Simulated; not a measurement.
# AlN (F-43m): Sb_N, q = +1

Wanted: the geometry of Sb_N at charge +1 in AlN (F-43m), and the states that it brings. We take a cell of 54 host atoms with 1 N taken out and 1 Sb put in.

Calculated with an electronic-structure code; plane-wave PAW DFT, r2SCAN; relaxation and single points of a defect supercell at fixed charge in a uniform background.

**1. Set-up**

The cell holds 54 atoms: 27 Al, 26 N and 1 Sb. Cell: a = 9.269 Å, b = 9.269 Å, c = 9.269 Å, α = 60.0°, β = 60.0°, γ = 60.0°. It derives from AlN (space group F-43m). Nearest the centre at fractional (0.417, 0.417, 0.417): Sb28 at 0.00 Å, Al29 at 1.89 Å, Al33 at 1.89 Å, Al45 at 1.89 Å, Al27 at 1.89 Å, N44 at 3.09 Å, N34 at 3.09 Å, N32 at 3.09 Å. The cell carries charge +1.

Coordinates:

```xyz
54
Lattice="0.0000 6.5542 6.5542 6.5542 0.0000 6.5542 6.5542 6.5542 0.0000" Properties=species:S:1:pos:R:3 pbc="T T T"
Al    0.0000    0.0000    0.0000
N     1.0924    1.0924    1.0924
Al    2.1847    2.1847    0.0000
N     3.2771    3.2771    1.0924
Al    4.3695    4.3695    0.0000
N     5.4618    5.4618    1.0924
Al    2.1847    0.0000    2.1847
N     3.2771    1.0924    3.2771
Al    4.3695    2.1847    2.1847
N     5.4618    3.2771    3.2771
Al    6.5542    4.3695    2.1847
N     7.6466    5.4618    3.2771
Al    4.3695    0.0000    4.3695
N     5.4618    1.0924    5.4618
Al    6.5542    2.1847    4.3695
N     7.6466    3.2771    5.4618
Al    8.7389    4.3695    4.3695
N     9.8313    5.4618    5.4618
Al    0.0000    2.1847    2.1847
N     1.0924    3.2771    3.2771
Al    2.1847    4.3695    2.1847
N     3.2771    5.4618    3.2771
Al    4.3695    6.5542    2.1847
N     5.4618    7.6466    3.2771
Al    2.1847    2.1847    4.3695
N     3.2771    3.2771    5.4618
Al    4.3695    4.3695    4.3695
Sb    5.4618    5.4618    5.4618
Al    6.5542    6.5542    4.3695
N     7.6466    7.6466    5.4618
Al    4.3695    2.1847    6.5542
N     5.4618    3.2771    7.6466
Al    6.5542    4.3695    6.5542
N     7.6466    5.4618    7.6466
Al    8.7389    6.5542    6.5542
N     9.8313    7.6466    7.6466
Al    0.0000    4.3695    4.3695
N     1.0924    5.4618    5.4618
Al    2.1847    6.5542    4.3695
N     3.2771    7.6466    5.4618
Al    4.3695    8.7389    4.3695
N     5.4618    9.8313    5.4618
Al    2.1847    4.3695    6.5542
N     3.2771    5.4618    7.6466
Al    4.3695    6.5542    6.5542
N     5.4618    7.6466    7.6466
Al    6.5542    8.7389    6.5542
N     7.6466    9.8313    7.6466
Al    4.3695    4.3695    8.7389
N     5.4618    5.4618    9.8313
Al    6.5542    6.5542    8.7389
N     7.6466    7.6466    9.8313
Al    8.7389    8.7389    8.7389
N     9.8313    9.8313    9.8313
```

The host's dielectric constants go in as inputs: 4.64 for the electrons alone, 8.51 with the ions, computed on the host (DFPT, PBEsol, on the r2SCAN cell), and a cell off the functional's own equilibrium shifts the ionic part.

The cell's shortest repeat is 9.3 Å.

The total moment is held at 1 μB.

**2. Relaxing the atoms, r2SCAN**

Random displacements of about 0.05 Å break the site symmetry at the start, so that the relaxation can reach a distorted minimum if there is one. Forces are taken at one point at (¼, ¼, ¼). The cell holds 1 electron fewer than the neutral one, with a uniform background that keeps it neutral on the whole. The electron count is odd, so at least one spin is unpaired; this run locks the moment at 1 μB.

Contents of qp1_M1.relax/input.yaml:

```yaml
crystal:
  lattice:
    - [0.0, 6.55418986, 6.55418986]
    - [6.55418986, 0.0, 6.55418986]
    - [6.55418986, 6.55418986, 0.0]
  atoms:
    - { symbol: Al, position: [0.0, 0.0, 0.0] }
    - { symbol: "N", position: [0.08333333, 0.08333333, 0.08333333] }
    - { symbol: Al, position: [0.0, 0.0, 0.33333333] }
    - { symbol: "N", position: [0.08333333, 0.08333333, 0.41666667] }
    - { symbol: Al, position: [0.0, 0.0, 0.66666667] }
    - { symbol: "N", position: [0.08333333, 0.08333333, 0.75] }
    - { symbol: Al, position: [0.0, 0.33333333, 0.0] }
    - { symbol: "N", position: [0.08333333, 0.41666667, 0.08333333] }
    - { symbol: Al, position: [0.0, 0.33333333, 0.33333333] }
    - { symbol: "N", position: [0.08333333, 0.41666667, 0.41666667] }
    - { symbol: Al, position: [0.0, 0.33333333, 0.66666667] }
    - { symbol: "N", position: [0.08333333, 0.41666667, 0.75] }
    - { symbol: Al, position: [0.0, 0.66666667, 0.0] }
    - { symbol: "N", position: [0.08333333, 0.75, 0.08333333] }
    - { symbol: Al, position: [0.0, 0.66666667, 0.33333333] }
    - { symbol: "N", position: [0.08333333, 0.75, 0.41666667] }
    - { symbol: Al, position: [0.0, 0.66666667, 0.66666667] }
    - { symbol: "N", position: [0.08333333, 0.75, 0.75] }
    - { symbol: Al, position: [0.33333333, 0.0, 0.0] }
    - { symbol: "N", position: [0.41666667, 0.08333333, 0.08333333] }
    - { symbol: Al, position: [0.33333333, 0.0, 0.33333333] }
    - { symbol: "N", position: [0.41666667, 0.08333333, 0.41666667] }
    - { symbol: Al, position: [0.33333333, 0.0, 0.66666667] }
    - { symbol: "N", position: [0.41666667, 0.08333333, 0.75] }
    - { symbol: Al, position: [0.33333333, 0.33333333, 0.0] }
    - { symbol: "N", position: [0.41666667, 0.41666667, 0.08333333] }
    - { symbol: Al, position: [0.33333333, 0.33333333, 0.33333333] }
    - { symbol: Sb, position: [0.41666667, 0.41666667, 0.41666667] }
    - { symbol: Al, position: [0.33333333, 0.33333333, 0.66666667] }
    - { symbol: "N", position: [0.41666667, 0.41666667, 0.75] }
    - { symbol: Al, position: [0.33333333, 0.66666667, 0.0] }
    - { symbol: "N", position: [0.41666667, 0.75, 0.08333333] }
    - { symbol: Al, position: [0.33333333, 0.66666667, 0.33333333] }
    - { symbol: "N", position: [0.41666667, 0.75, 0.41666667] }
    - { symbol: Al, position: [0.33333333, 0.66666667, 0.66666667] }
    - { symbol: "N", position: [0.41666667, 0.75, 0.75] }
    - { symbol: Al, position: [0.66666667, 0.0, 0.0] }
    - { symbol: "N", position: [0.75, 0.08333333, 0.08333333] }
    - { symbol: Al, position: [0.66666667, 0.0, 0.33333333] }
    - { symbol: "N", position: [0.75, 0.08333333, 0.41666667] }
    - { symbol: Al, position: [0.66666667, 0.0, 0.66666667] }
    - { symbol: "N", position: [0.75, 0.08333333, 0.75] }
    - { symbol: Al, position: [0.66666667, 0.33333333, 0.0] }
    - { symbol: "N", position: [0.75, 0.41666667, 0.08333333] }
    - { symbol: Al, position: [0.66666667, 0.33333333, 0.33333333] }
    - { symbol: "N", position: [0.75, 0.41666667, 0.41666667] }
    - { symbol: Al, position: [0.66666667, 0.33333333, 0.66666667] }
    - { symbol: "N", position: [0.75, 0.41666667, 0.75] }
    - { symbol: Al, position: [0.66666667, 0.66666667, 0.0] }
    - { symbol: "N", position: [0.75, 0.75, 0.08333333] }
    - { symbol: Al, position: [0.66666667, 0.66666667, 0.33333333] }
    - { symbol: "N", position: [0.75, 0.75, 0.41666667] }
    - { symbol: Al, position: [0.66666667, 0.66666667, 0.66666667] }
    - { symbol: "N", position: [0.75, 0.75, 0.75] }
  host:
    repeats: [3, 3, 3]
    atoms:
      - { symbol: Al, position: [0.0, 0.0, 0.0] }
      - { symbol: "N", position: [0.25, 0.25, 0.25] }
total_charge: 1
basis:
  ecutwfc: 500
  xc_grid: 2
hamiltonian:
  xc: r2scan
  pseudopotentials: { kind: paw, paw: { folder: soft_1 } }
kpoints:
  mp_grid: { grid: [1, 1, 1], shift: [0.25, 0.25, 0.25] }
magnetization:
  spin_polarized: true
  initial_magnetization: 1
  spin_locking: { lock_magnetization: hard }
scf:
  occupations: { method: fixed }
  max_iter: 80
output:
  forces: true
  charged_corrections:
    epsilon: 4.64
    static_epsilon: 8.51
    defect_position: [0.416667, 0.416667, 0.416667]
relax:
  f_tol: 0.02
  max_steps: 80
  random_displacement: { amplitude: 0.05, seed: 4597 }
checkpoint:
  write: "../qp1_M1.relax.run"
  compress: false
  write_wavefunctions: true
  write_every: 100000
```

Started as:

```sh
$ dft run input.yaml --threads 4 --pin off --max-ram 7536MiB --backend cpu --events-out ev --progress --plain --runs-dir out
```

Numbers of over 12 decimals in the logs are rounded to 6 here.

The log of the run:

```text
[... repeated set-up lines and file paths are left out, and long positions are rounded to six places ...]
Warning: This run holds its total moment fixed (magnetization.spin_locking.lock_magnetization: hard) and mixes its density by anderson or broyden (scf.mixing.algorithm, typed or taken by auto). [...]
Engine: dft, aarch64-unknown-linux-gnu
Pseudopotentials: kind: paw
Pseudopotential: Al, paw, valence charge 3, recommended cutoff 500 eV (meta_gga), soft_1/Al.paw
Pseudopotential: N, paw, valence charge 5, recommended cutoff 500 eV (meta_gga), soft_1/N.paw
Pseudopotential: Sb, paw, valence charge 15, recommended cutoff 500 eV (meta_gga), soft_1/Sb.paw
Functional definition: r2SCAN
  parameter k0 = 0.174
  parameter k1 = 0.065
  parameter a1 = 4.9479
  exchange = r2scan_x(k0 = k0, k1 = k1, a1 = a1)
  correlation = r2scan_c
Crystal: 54 atoms, lattice volume = 563.102 Å³
Basis set: ecut = 500 eV, 14331 PW (Γ), exchange–correlation on 144×144×144 points (8 copies of the dense FFT grid, shifted against one another)
Bands: 167, of which v1, the nominal top of the filled ones, is band 113 counted from 1 (112 counted from 0)
Symmetry: 1 space group operations
k-points: 1
Non-local potential: Al, projectors of the file, l = 0: 2, l = 1: 2, l = 2: 1
Non-local potential: N, projectors of the file, l = 0: 2, l = 1: 2, l = 2: 1
Non-local potential: Sb, projectors of the file, l = 0: 2, l = 1: 2, l = 2: 2, l = 3: 1
PAW form: soft (Blöchl's): semilocal exchange-correlation on the pseudo side does not see the compensation charge
PAW frozen core: Al, regenerated for the run's functional (the file was generated under x = pbe(κ = 0.804, μ = 0.219515), c = pbe(β = 0.066725))
PAW frozen core: N, regenerated for the run's functional (the file was generated under x = pbe(κ = 0.804, μ = 0.219515), c = pbe(β = 0.066725))
PAW frozen core: Sb, regenerated for the run's functional (the file was generated under x = pbe(κ = 0.804, μ = 0.219515), c = pbe(β = 0.066725))
PAW one-centre angular grid: Al, 302 points (default); XC on 160 Gauss nodes
PAW one-centre angular grid: N, 302 points (default); XC on 160 Gauss nodes
PAW one-centre angular grid: Sb, 590 points (default); XC on 160 Gauss nodes
Initial density: superposition of atomic densities (chi_scale 0.1, normalization cell, long waves kept (reshape's long-wave potential 0.30 eV rms))
Starting moments: Σ|m| = 1 μB on 54 of 54 sites
Initial wavefunctions: pseudopotential atomic-orbital guess
Functional: x = r2scan, c = r2scan; τ floored in thin density (d = 2e-4 eV/Å³)
SCF iter   1: F=—  HF=-31191.148010 eV  |F-HF|=—  |Δ(HF+E_count)|=         —  Δρ=6.86e-2 (↑6.86e-2 ↓6.77e-2)  dr2=1.29e2  dr2_τ=3.63e0  dr2_m=8.86e-2  M=1.000 μB ∫|m|=1.008 μB  β_m=1.20  ethr=3.10e-3  ⟨swp⟩=5.0  Hψ=1092  notcnv=0  defer=102
preconditioner: auto → Resta (q_TF=auto, 2.341 Å⁻¹)  ε∞=3.3  [insulator: Δε(μ)=0.114 eV  Ē_g=15.080 eV  n_scr=112 (ndim 8)  ℏωp=22.9 eV  f_vac=0.000  ε∞_Penn≈3.3]
spin=Collinear: Resta preconditioning applied to the charge; magnetization (m = ρ↑ − ρ↓) channel mixes plain (no charge-response kernel on spin).
SCF iter   2: F=—  HF=-31166.026152 eV  |F-HF|=—  |Δ(HF+E_count)|=    2.51e1  Δρ=3.57e-2 (↑3.57e-2 ↓3.54e-2)  dr2=3.63e1  dr2_τ=2.87e-1  dr2_m=2.95e-3  M=1.000 μB ∫|m|=1.154 μB  β_m=1.20  ethr=3.10e-3  ⟨swp⟩=3.0  Hψ=579  notcnv=0  defer=104  κ⁻¹=1.0e0(r=1)
SCF iter   3: F=—  HF=-31161.752556 eV  |F-HF|=—  |Δ(HF+E_count)|=    4.27e0  Δρ=1.82e-2 (↑1.79e-2 ↓1.82e-2)  dr2=5.51e0  dr2_τ=4.81e-2  dr2_m=1.37e-2  M=1.000 μB ∫|m|=1.215 μB  β_m=1.20  ethr=3.10e-3  ⟨swp⟩=3.0  Hψ=460  notcnv=0  defer=104  κ⁻¹=6.2e-2(r=2)
SCF iter   4: F=—  HF=-31162.052324 eV  |F-HF|=—  |Δ(HF+E_count)|=   3.00e-1  Δρ=1.20e-2 (↑1.18e-2 ↓1.20e-2)  dr2=1.73e0  dr2_τ=2.65e-2  dr2_m=2.64e-2  M=1.000 μB ∫|m|=1.189 μB  β_m=1.20  ethr=2.45e-3  ⟨swp⟩=3.0  Hψ=368  notcnv=0  defer=103  κ⁻¹=2.1e-2(r=3)
SCF iter   5: F=—  HF=-31162.204612 eV  |F-HF|=—  |Δ(HF+E_count)|=   1.52e-1  Δρ=5.69e-3 (↑5.69e-3 ↓5.65e-3)  dr2=4.22e-1  dr2_τ=6.08e-3  dr2_m=2.12e-3  M=1.000 μB ∫|m|=1.178 μB  β_m=1.20  ethr=7.67e-4  ⟨swp⟩=2.5  Hψ=405  notcnv=0  defer=105  κ⁻¹=4.4e-3(r=4)
SCF iter   6: F=—  HF=-31162.236389 eV  |F-HF|=—  |Δ(HF+E_count)|=   3.18e-2  Δρ=1.99e-3 (↑1.99e-3 ↓1.99e-3)  dr2=6.99e-2  dr2_τ=8.71e-4  dr2_m=8.75e-4  M=1.000 μB ∫|m|=1.170 μB  β_m=1.20  ethr=1.88e-4  ⟨swp⟩=2.5  Hψ=381  notcnv=0  defer=105  κ⁻¹=1.2e-3(r=5)
SCF iter   7: F=—  HF=-31162.247029 eV  |F-HF|=—  |Δ(HF+E_count)|=   1.06e-2  Δρ=8.20e-4 (↑7.35e-4 ↓8.20e-4)  dr2=1.10e-2  dr2_τ=1.57e-4  dr2_m=3.34e-4  M=1.000 μB ∫|m|=1.169 μB  β_m=1.20  ethr=3.11e-5  ⟨swp⟩=3.5  Hψ=436  notcnv=0  defer=105  κ⁻¹=2.0e-4(r=6)
SCF iter   8: F=—  HF=-31162.249268 eV  |F-HF|=—  |Δ(HF+E_count)|=   2.24e-3  Δρ=7.32e-4 (↑3.94e-4 ↓7.32e-4)  dr2=6.96e-3  dr2_τ=6.05e-5  dr2_m=3.53e-4  M=1.000 μB ∫|m|=1.165 μB  β_m=1.20  ethr=4.91e-6  ⟨swp⟩=3.0  Hψ=461  notcnv=0  defer=105  κ⁻¹=3.3e-5(r=7)
SCF iter   9: F=—  HF=-31162.249019 eV  |F-HF|=—  |Δ(HF+E_count)|=   2.49e-4  Δρ=6.27e-4 (↑3.73e-4 ↓6.27e-4)  dr2=5.75e-3  dr2_τ=3.91e-5  dr2_m=1.87e-4  M=1.000 μB ∫|m|=1.165 μB  β_m=1.20  ethr=3.09e-6  ⟨swp⟩=1.0  Hψ=287  notcnv=0  defer=104  κ⁻¹=2.0e-6(r=8)
[...]
relax step   7: F+E_penalty+E_count = -31178.00686480 eV  Δ(F+E_penalty+E_count) = +2.808e-3 eV  max|allowed force component| = 9.211e-2 eV/Å  Δτ_max = 0.0120 Å  (11 SCF iters, rejected (line search))
[...]
relax step   8: F+E_penalty+E_count = -31178.00985969 eV  Δ(F+E_penalty+E_count) = -1.870e-4 eV  max|allowed force component| = 7.826e-3 eV/Å  Δτ_max = 0.0039 Å  (11 SCF iters, accepted)
NSCF: frozen V_eff on 1 k-points
the band table was solved once a step of the walk had ended and its energy, with any forces and stress, was formed, with the checks that follow a solve (1987 applications of the Hamiltonian). They found nothing against the state; [...]
iter 1 solved again at ethr=1.32e-12 eV; its pass at ethr=3.10e-3 eV (dr2=2.96e-9 eV) is discarded
SCF iter   1: F=—  HF=-31178.009860 eV  |F-HF|=—  |Δ(HF+E_count)|=         —  Δρ=4.23e-7 (↑4.05e-7 ↓4.23e-7)  dr2=2.96e-9  dr2_τ=3.15e-11  dr2_m=1.80e-10  M=1.000 μB ∫|m|=1.201 μB  β_m=1.20  ethr=1.32e-12  ⟨swp⟩=2.5  Hψ=1154  notcnv=0
SCF iter   2: F=-31178.009860 eV  HF=-31178.009860 eV  |F-HF|=3.06e-10  |Δ(HF+E_count)|=   1.15e-9  Δρ=3.21e-7 (↑2.66e-7 ↓3.21e-7)  dr2=1.83e-9  dr2_τ=1.15e-11  dr2_m=3.96e-11  M=1.000 μB ∫|m|=1.201 μB  ethr=1.31e-12  ⟨swp⟩=3.0  Hψ=730  notcnv=0
SCF 9 converged in 2 iterations: F = -31178.009860 eV  dr2 = 1.83e-9
NSCF: frozen V_eff on 1 k-points
the band table was solved once a step of the walk had ended and its energy, with any forces and stress, was formed, with the checks that follow a solve (1293 applications of the Hamiltonian). They found nothing against the state; [...]
SCF converged after 2 iterations
Stability not checked: this state was not tested for a lower state beside it, because the mixer in use, unlike msr1, does not test its closes by its own steps (another_mixer; see scf.mixing.algorithm and scf.lower_state_search)
Magnetization: 1.0000 μB (113.0000 up, 112.0000 down)
Absolute magnetization: 1.2045 μB (∫|ρ↑−ρ↓|, with the PAW one-centre terms)
Spin contamination: 0.0059 ħ² per cell (⟨S²⟩ above its minimum at these occupations)
Per-site moments (μB) at R_I (Å): [(-3.1442629030408637e-6, 0.779191), (-0.00180259, 0.777106), (-7.609724792101316e-5, 0.750141), [... 51 left out ...]
Free energy (F): -31178.009860 eV
Harris-Foulkes:  -31178.009860 eV  (|F-HF|=3.06e-10)
Internal energy: -31178.009860 eV  (E = F + TS)
E sigma→0 (E₀):  -31178.009860 eV
Fermi energy:    9.037683 (↑ 8.885130, ↓ 9.037683) eV
--- Per-component energies (eV) ---
  E_band       = 235.415479
  E_kinetic    = 4322.297302
  E_local      = -7148.253573  (includes V_loc(G=0)·N_el)
  E_nonlocal   = 1541.154007
  E_hartree    = 2784.297667
  E_xc         = -2632.641931
  E_vxc        = -3194.767603  (∫ρ·V_xc dr)
  E_paw        = -20778.946217  (= ΣΔE_a)
  E_vpaw       = -1023.551551  (= ΣTr[D̂ρ^β])
  E_aug_tail   = -0.000071  (compensation charges beyond the density's cutoff)
  E_vtau       = 169.941585  (kinetic-family band-sum trace: ∫τ·v_τ [+ j·A + Jᵃ·Aᵃ] dr)
  E_ewald      = -9264.031497
  E_core_change = -1.885547  (= ΣΔE_core)
  E_smearing   = -0.000000  (= −TS)
  E_closure    = -0.000000  (closes the sum)
  E_deformation_potential = 17.808552  (in the stress; not in F)
  Σ components = -31178.009860   (vs F -31178.009860, Δ=0.00e0)
--- Forces (eV/Å), atoms counted from 1 ---
  atom   1  Al    -0.00253241    -0.00182724    -0.00073816
  atom   2  N      0.00111908    -0.00053045    -0.00084293
  [... 13 atoms left out ...]
  atom  16  N      0.00133176    -0.00026384     0.00054241
  [... 10 atoms left out ...]
  atom  27  Al    -0.00049090     0.00293242    -0.00326822
  atom  28  Sb     0.00340634    -0.00001312    -0.00349438
  atom  29  Al    -0.00637161    -0.00306071    -0.00060160
  atom  30  N      0.00167649    -0.00037804    -0.00250253
  [... 1 atom left out ...]
  atom  32  N     -0.00243928    -0.00141266    -0.00061696
  atom  33  Al    -0.00062872     0.00050325    -0.00027656
  atom  34  N      0.00356839     0.00050975    -0.00008349
  [... 10 atoms left out ...]
  atom  45  Al    -0.00127500     0.00770474    -0.00024917
  atom  46  N      0.00071924     0.00144160     0.00055679
  [... 8 atoms left out ...]
  max |Σ_I F_I| component: 8.12e-3 eV/Å
--- Charged-cell corrections in eV (Makov–Payne, q = +1.000 e, ε = 8.510) ---
  F (periodic)     = -31178.009860  (uncorrected; the corrections below are reported, never added to it)
  E_corr1          = +0.295917  (monopole, q²α_M/2εL)
  F Makov-Payne    = -31177.713943  (F + E_corr1; no measured alignment; for a localised charge, not one spread in a band: unchecked)
  no potential alignment in this run, which stands beside a crystal: run the host's input off dft write-host-input, and read the two finished runs by dft place-levels (neither reads a slab, a wire or a sheet, whose cell leaves a vacuum)
--- Band table (eV) ---
  k-point 0 ↑: bands = ["-19.4098", "-19.3207", "-19.2923", "-19.1122", [... 159 left out ...] "18.8709", "19.0176", "19.0309", "19.0576"]
  k-point 0 ↓: bands = ["-19.2849", "-19.2240", "-19.1951", "-19.0991", [... 159 left out ...] "18.9069", "19.0333", "19.0524", "19.0772"]
--- Relaxed structure (8 steps of the walk, 7 accepted, 0 SCFs on fresh bases) ---
  F+E_penalty+E_count = -31178.00985969 eV   max|allowed force component| = 7.826e-3 eV/Å
  atoms:
    - { symbol: Al, position: [-0.000554, -0.001088, 0.000117] }
    - { symbol: N, position: [0.084282, 0.083234, 0.083205] }
    [... 13 atoms left out ...]
    - { symbol: N, position: [0.071986, 0.758293, 0.419180] }
    [... 10 atoms left out ...]
    - { symbol: Al, position: [0.313230, 0.312979, 0.313793] }
    - { symbol: Sb, position: [0.419440, 0.416818, 0.408947] }
    - { symbol: Al, position: [0.315489, 0.317739, 0.723274] }
    - { symbol: N, position: [0.418777, 0.418316, 0.756168] }
    [... 1 atom left out ...]
    - { symbol: N, position: [0.416459, 0.755177, 0.079588] }
    - { symbol: Al, position: [0.309353, 0.723836, 0.321712] }
    - { symbol: N, position: [0.417348, 0.757916, 0.418322] }
    [... 10 atoms left out ...]
    - { symbol: Al, position: [0.725039, 0.309706, 0.319404] }
    - { symbol: N, position: [0.759169, 0.416491, 0.417804] }
    [... 8 atoms left out ...]
```

Run time: 2.7 min. Hardware: 4 threads of Arm Neoverse V2, shared host; peak memory 1.9 GiB; 10 min of CPU time.

The steps of the relaxation:

| step | energy less that of the first step (eV) | largest force component (eV/Å) |
| --- | --- | --- |
| 1 | 0.0000 | 14.7502 |
| 2 | -10.4369 | 5.9245 |
| 3 | -15.3015 | 1.4568 |
| 4 | -15.7468 | 0.2950 |
| 5 | -15.7597 | 0.0674 |
| 6 | -15.7604 | 0.0300 |
| 7 | -15.7576 | 0.0921 |
| 8 | -15.7606 | 0.0078 |

Relaxation step 7 was tried and not accepted.

The atoms that moved most (Å, from the sites as typed, ahead of the random displacement, the mean shift of all atoms taken out):

| atom | dx | dy | dz | length |
| --- | --- | --- | --- | --- |
| Al27 | -0.262 | -0.264 | -0.263 | 0.456 |
| Al45 | -0.247 | 0.287 | 0.230 | 0.443 |
| Al33 | 0.298 | -0.238 | 0.220 | 0.440 |
| Al29 | 0.268 | 0.250 | -0.217 | 0.426 |
| N40 | -0.063 | 0.072 | -0.013 | 0.097 |
| N16 | 0.070 | -0.062 | -0.018 | 0.095 |
| N46 | 0.006 | 0.063 | 0.061 | 0.088 |
| N34 | 0.062 | 0.011 | 0.058 | 0.086 |

The largest force component ends at 0.0078 eV/Å, within the tolerance of 0.02 eV/Å. The energy fell by 15.76 eV, counted from the randomly displaced start.

Neighbours of Sb28 at the end:

| atom | distance (Å) |
| --- | --- |
| Al27 | 2.310 |
| Al45 | 2.315 |
| Al33 | 2.327 |
| Al29 | 2.380 |
| N32 | 3.095 |
| N44 | 3.102 |
| N26 | 3.113 |
| N22 | 3.153 |
| N10 | 3.165 |
| N24 | 3.168 |
| N40 | 3.177 |
| N46 | 3.189 |
| N12 | 3.190 |
| N16 | 3.194 |
| N34 | 3.196 |

[end of part 1 of 2]

[Logs are printed without paths, hosts, clocks, repeated set-up lines and the standing remarks that a program may print on its own settings, such as how far it seeks lower states.]

[Hosts, paths, dates, database ids (printed as entryN), source tags and the programs' standing remarks are cut or masked in the printed files.]

[A defect's name tells the site on which it was built; relaxed atoms can leave that site.]

[For some hosts the program warned that the k-mesh of the response run may be too coarse for force constants and the static dielectric constant; such warnings are not shown here.]
